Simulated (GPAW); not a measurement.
## Optical response of Ti2CCl2

Aim: the dielectric function of Ti2CCl2, and the optical constants that follow from it.

Program: GPAW 26.7.0. Level of theory: DFT, RPBE, plane-wave PAW (GPAW data sets), scalar-relativistic, RPA, optical limit. Results are calculated unless marked as measured.

Report form: the programs' logs are mostly left out.

### 1. Starting point

It takes space group P-3m1 (No. 164, trigonal). Conventional cell: a = 3.234 Å, b = 3.234 Å, c = 9.257 Å, α = 90.00°, β = 90.00°, γ = 120.00°. Nearest to Ti lie 3 C at 2.16 Å and 3 Cl at 2.52 Å. Nearest to Cl lie 3 Ti at 2.52 Å. C has 6 Ti at 2.16 Å nearest. Farther neighbours and most contacts between anions are not listed.

### 2. Ground state

The self-consistent density comes first; it also tells whether there is a gap, which decides the occupations and the need for a Drude term.

This step: DFT, RPBE, plane-wave PAW (GPAW data sets), scalar-relativistic, ground state (GPAW 26.7.0).

gs.py

```python
from ase import Atoms
from ase.dft.bandgap import bandgap
from gpaw import GPAW, PW, FermiDirac

atoms = Atoms(['Ti', 'Ti', 'Cl', 'Cl', 'C'],
              cell=[[3.233795539312, -0.000000000029, 0.000000000000],
                    [-1.616897769631, 2.800549087704, 0.000000000000],
                    [0.000000000000, 0.000000000000, 9.257028000000]],
              scaled_positions=[[0.666666666667, 0.333333333333, 0.382477000000],
                                [0.333333333333, 0.666666666667, 0.617523000000],
                                [0.666666666667, 0.333333333333, 0.799748000000],
                                [0.333333333333, 0.666666666667, 0.200252000000],
                                [0.000000000000, 0.000000000000, 0.500000000000]],
              pbc=[True, True, True])
atoms.calc = GPAW(mode=PW(500), xc='RPBE', kpts={'size': (8, 8, 3), 'gamma': True},
                  occupations=FermiDirac(0.05), maxiter=150, txt='gs.txt')
print('energy (eV)', atoms.get_potential_energy())
print('Fermi level (eV)', atoms.calc.get_fermi_level())
print('valence electrons', atoms.calc.get_number_of_electrons())
print('gap (eV)', bandgap(atoms.calc, output=None)[0])
print('direct gap (eV)', bandgap(atoms.calc, direct=True, output=None)[0])
atoms.calc.write('gs.gpw')
```

The run is started by

```
$ OMP_NUM_THREADS=1 python gs.py
```

It took 30 s on 1 thread of Arm Neoverse V2, shared host; peak memory 0.19 GiB.

This run has no spin polarisation, although Ti can carry a moment.

Numbers from this step:

| Item | Value |
| --- | --- |
| energy | -31.06 eV |
| Fermi energy | 6.865 eV |
| electrons | 42 |

There are states at the Fermi level within the smearing, so the occupations stay smeared and the carriers get a Drude term.

### 3. Bands for the response

The response needs many more empty bands than the density does.

This step: DFT, RPBE, plane-wave PAW (GPAW data sets), scalar-relativistic, bands at fixed density (GPAW 26.7.0).

nscf.py

```python
from ase.dft.bandgap import bandgap
from gpaw import GPAW, FermiDirac

calc = GPAW('gs.gpw').fixed_density(kpts={'size': (12, 12, 6), 'gamma': True}, nbands=56, convergence={'bands': 50},
                                    occupations=FermiDirac(0.05), txt='nscf.txt')
print('gap (eV)', bandgap(calc, output=None)[0])
print('direct gap (eV)', bandgap(calc, direct=True, output=None)[0])
print('top band over the Fermi level (eV)', min(calc.get_eigenvalues(kpt=k)[49] for k in range(len(calc.get_ibz_k_points()))) - calc.get_fermi_level())
calc.write('full.gpw', mode='all')
```

The run is started by

```
$ OMP_NUM_THREADS=1 python nscf.py
```

The job ended after 3.7 min (1 thread; peak memory 0.42 GiB).

### 4. Dielectric function, RPA

Transitions between filled and empty bands, summed over the zone, give the optical response, so mesh, band count and broadening shape it.

The induced potential is part of this response.

This step: DFT, RPBE, plane-wave PAW (GPAW data sets), scalar-relativistic, RPA, optical limit (GPAW 26.7.0).

df.py

```python
from gpaw.response.df import DielectricFunction

df = DielectricFunction('full.gpw', frequencies={'type': 'nonlinear', 'domega0': 0.03, 'omega2': 8},
                        ecut=80,
                        eta=0.1,
                        nbands=50,
                        rate=0.03,
                        txt='df.txt')
for direction in ['x', 'z']:
    df.get_dielectric_function(xc='RPA', direction=direction, filename=f'df_{direction}.csv')
```

The run is started by

```
$ OMP_NUM_THREADS=1 python df.py
```

Wall time 51 s (1 thread); peak memory 0.77 GiB.

The Im ε has structure finer than the step of the table below, so its rows give means over 1 eV, whole bins alone (the curve runs from 0.305 to 17.8 eV). Peaks (eV: height): E ∥ x 4.9: 10.7; E ∥ z 8.8: 6.82, 11.4: 4.34.

Sum at mesh points, not converged in k. Table of Im ε by photon energy; means over each step:

| photon energy (eV) | E ∥ x | E ∥ z |
| --- | --- | --- |
| 1 | 17.3 | 0.129 |
| 2 | 2.98 | 0.214 |
| 3 | 2.27 | 0.237 |
| 4 | 3.48 | 0.521 |
| 5 | 8.01 | 0.790 |
| 6 | 5.07 | 1.28 |
| 7 | 3.58 | 1.97 |
| 8 | 2.83 | 2.55 |
| 9 | 2.16 | 4.44 |
| 10 | 2.05 | 3.11 |
| 11 | 2.87 | 4.12 |
| 12 | 2.86 | 2.90 |
| 13 | 1.92 | 1.94 |
| 14 | 1.61 | 2.16 |
| 15 | 1.65 | 1.80 |
| 16 | 1.50 | 1.46 |
| 17 | 1.24 | 1.42 |

Values under 1 per cm are given as 1; sum at mesh points, not converged in k. The absorption coefficient by photon energy:

| photon energy (eV) | E ∥ x (1/cm) | E ∥ z (1/cm) |
| --- | --- | --- |
| 1 | 5.5e5 | 2251 |
| 2 | 3.3e5 | 14207 |
| 3 | 2.2e5 | 17832 |
| 4 | 2.6e5 | 50174 |
| 5 | 1.1e6 | 94711 |
| 6 | 1.0e6 | 2.0e5 |
| 7 | 7.5e5 | 3.3e5 |
| 8 | 1.1e6 | 4.7e5 |
| 9 | 9.0e5 | 1.3e6 |
| 10 | 6.4e5 | 8.3e5 |
| 11 | 1.2e6 | 1.3e6 |
| 12 | 1.6e6 | 1.4e6 |
| 13 | 1.3e6 | 1.1e6 |
| 14 | 1.2e6 | 1.3e6 |
| 15 | 1.3e6 | 1.2e6 |
| 16 | 1.4e6 | 1.3e6 |
| 17 | 1.4e6 | 1.1e6 |

The loss function −Im 1/ε at q → 0 has structure finer than the step of the table below, so its rows give means over 0.5 eV, whole bins alone (the curve runs from 0.305 to 17.8 eV). Peaks (eV: height): E ∥ x 2.32: 0.417, 6.76: 0.351, 8.27: 0.597, 9.48: 0.524, 13.69: 0.664; E ∥ z 9.22: 0.267, 12.75: 0.531, 16.34: 0.742.

Sum at mesh points, not converged in k. Table of loss function −Im 1/ε at q → 0 by energy loss; means over each step:

| energy loss (eV) | E ∥ x | E ∥ z |
| --- | --- | --- |
| 1.0 | 0.0119 | 0.00989 |
| 1.5 | 0.0561 | 0.0118 |
| 2.0 | 0.240 | 0.0184 |
| 2.5 | 0.346 | 0.0170 |
| 3.0 | 0.237 | 0.0164 |
| 3.5 | 0.106 | 0.0213 |
| 4.0 | 0.0773 | 0.0316 |
| 4.5 | 0.0670 | 0.0421 |
| 5.0 | 0.111 | 0.0452 |
| 5.5 | 0.180 | 0.0521 |
| 6.0 | 0.192 | 0.0624 |
| 6.5 | 0.278 | 0.0760 |
| 7.0 | 0.282 | 0.0939 |
| 7.5 | 0.217 | 0.0938 |
| 8.0 | 0.374 | 0.0989 |
| 8.5 | 0.484 | 0.0883 |
| 9.0 | 0.415 | 0.200 |
| 9.5 | 0.491 | 0.232 |
| 10.0 | 0.328 | 0.205 |
| 10.5 | 0.285 | 0.185 |
| 11.0 | 0.308 | 0.212 |
| 11.5 | 0.357 | 0.248 |
| 12.0 | 0.297 | 0.361 |
| 12.5 | 0.455 | 0.469 |
| 13.0 | 0.492 | 0.469 |
| 13.5 | 0.614 | 0.415 |
| 14.0 | 0.615 | 0.433 |
| 14.5 | 0.554 | 0.465 |
| 15.0 | 0.633 | 0.561 |
| 15.5 | 0.625 | 0.574 |
| 16.0 | 0.667 | 0.634 |
| 16.5 | 0.752 | 0.681 |
| 17.0 | 0.788 | 0.505 |
| 17.5 | 0.887 | 0.490 |

The reflectivity at normal incidence has structure finer than the step of the table below, so its rows give means over 0.5 eV, whole bins alone (the curve runs from 0.305 to 17.8 eV). Peaks (eV: height): E ∥ x 5.03: 42.1, 7.97: 35.6, 12.34: 30.4; E ∥ z 8.77: 29.4, 11.56: 27.5, 14.68: 18.0, 17.50: 11.2.

Sum at mesh points, not converged in k. The reflectivity at normal incidence by photon energy; means over each step:

| photon energy (eV) | E ∥ x (%) | E ∥ z (%) |
| --- | --- | --- |
| 1.0 | 88.1 | 8.97 |
| 1.5 | 74.9 | 9.49 |
| 2.0 | 44.0 | 9.51 |
| 2.5 | 18.3 | 9.57 |
| 3.0 | 11.9 | 10.0 |
| 3.5 | 14.7 | 10.7 |
| 4.0 | 20.3 | 11.3 |
| 4.5 | 30.9 | 11.4 |
| 5.0 | 39.6 | 11.9 |
| 5.5 | 30.2 | 12.6 |
| 6.0 | 32.8 | 13.5 |
| 6.5 | 28.5 | 14.7 |
| 7.0 | 19.6 | 14.2 |
| 7.5 | 29.4 | 15.3 |
| 8.0 | 32.0 | 16.3 |
| 8.5 | 14.8 | 22.1 |
| 9.0 | 17.2 | 24.9 |
| 9.5 | 12.3 | 15.7 |
| 10.0 | 9.93 | 15.4 |
| 10.5 | 15.8 | 19.2 |
| 11.0 | 18.4 | 21.9 |
| 11.5 | 18.0 | 26.2 |
| 12.0 | 23.9 | 23.7 |
| 12.5 | 25.7 | 19.2 |
| 13.0 | 20.9 | 13.1 |
| 13.5 | 19.6 | 13.6 |
| 14.0 | 15.4 | 15.6 |
| 14.5 | 15.9 | 16.6 |
| 15.0 | 17.5 | 14.7 |
| 15.5 | 16.5 | 14.0 |
| 16.0 | 17.5 | 13.3 |
| 16.5 | 18.3 | 9.23 |
| 17.0 | 16.7 | 8.17 |
| 17.5 | 16.7 | 10.6 |

The Im ε, E ∥ x has structure finer than the step of the table below, so its rows give means over 1 eV, whole bins alone (the curve runs from 0.305 to 17.8 eV). Peaks (eV: height): without local fields 4.6: 11.1; with local fields 4.9: 10.7.

Sum at mesh points, not converged in k. Table of Im ε, E ∥ x by photon energy; means over each step:

| photon energy (eV) | without local fields | with local fields |
| --- | --- | --- |
| 1 | 17.3 | 17.3 |
| 2 | 3.23 | 2.98 |
| 3 | 2.42 | 2.27 |
| 4 | 4.19 | 3.48 |
| 5 | 7.71 | 8.01 |
| 6 | 5.29 | 5.07 |
| 7 | 3.84 | 3.58 |
| 8 | 2.76 | 2.83 |
| 9 | 2.50 | 2.16 |
| 10 | 2.36 | 2.05 |
| 11 | 3.66 | 2.87 |
| 12 | 4.25 | 2.86 |
| 13 | 3.19 | 1.92 |
| 14 | 2.66 | 1.61 |
| 15 | 2.11 | 1.65 |
| 16 | 1.70 | 1.50 |
| 17 | 1.23 | 1.24 |

At chosen wavelengths:

| wavelength (nm) | n x | k x | R (%) x | 1/α x | n z | k z | R (%) z | 1/α z |
| --- | --- | --- | --- | --- | --- | --- | --- | --- |
| 1550 | 2.10 | 6.715 | 84.7 | 18 nm | 1.85 | 0.061 | 8.9 | 2.0 µm |
| 1064 | 0.56 | 4.246 | 89.1 | 20 nm | 1.87 | 0.018 | 9.2 | 4.7 µm |
| 450 | 1.43 | 0.840 | 13.5 | 43 nm | 1.90 | 0.055 | 9.7 | 657 nm |
| 405 | 1.62 | 0.662 | 11.2 | 49 nm | 1.93 | 0.059 | 10.1 | 545 nm |
| 365 | 2.02 | 0.502 | 13.7 | 58 nm | 1.96 | 0.067 | 10.5 | 435 nm |
| 308 | 2.42 | 0.651 | 20.1 | 38 nm | 2.00 | 0.126 | 11.3 | 195 nm |
| 248 | 2.21 | 2.208 | 41.8 | 8.9 nm | 2.02 | 0.187 | 11.8 | 106 nm |

A polished face would reflect 19 % of daylight and look orange (CIE x = 0.382, y = 0.364 under D65).

### 5. Summary of results

**Reading.** At this level (RPBE, RPA) Ti2CCl2 is a metal. The mesh is too coarse to trust the carriers' weight, the reflectivity or the colour to better than tens of per cent. A polished face would reflect 19 % of daylight and look orange (CIE x = 0.382, y = 0.364 under D65). The carriers' damping of 0.03 eV is typed, not computed; it shapes the response at the lowest energies. The run has no spin polarisation; magnetic order or correlation, untested here, could change the spectrum. The curves end at 18 eV, about where the summed bands run out. In this version of GPAW the matrix elements of the optical limit are incomplete, which can lower ε − 1 by up to a tenth where first-row anions or d states rule, and shift it by more in d metals. GPAW's carrier term has the form −ωp²/(ω + i·rate)², which damps like twice the rate and fails at low energy, so the curves leave the lowest energies out. The sum runs over mesh points 0.19 Å⁻¹ apart with no interpolation, so peaks are partly noise of the mesh, and the Drude plasma energy, a sum over the Fermi surface, isn't converged.

[Machine, clock and banner lines and Python warnings are left out of the logs.]

[Logs are printed without paths, hosts, clocks, repeated set-up lines and the standing remarks that a program may print on its own settings, such as how far it seeks lower states.]

[Hosts, paths, dates, database ids (printed as entryN), source tags and the programs' standing remarks are cut or masked in the printed files.]
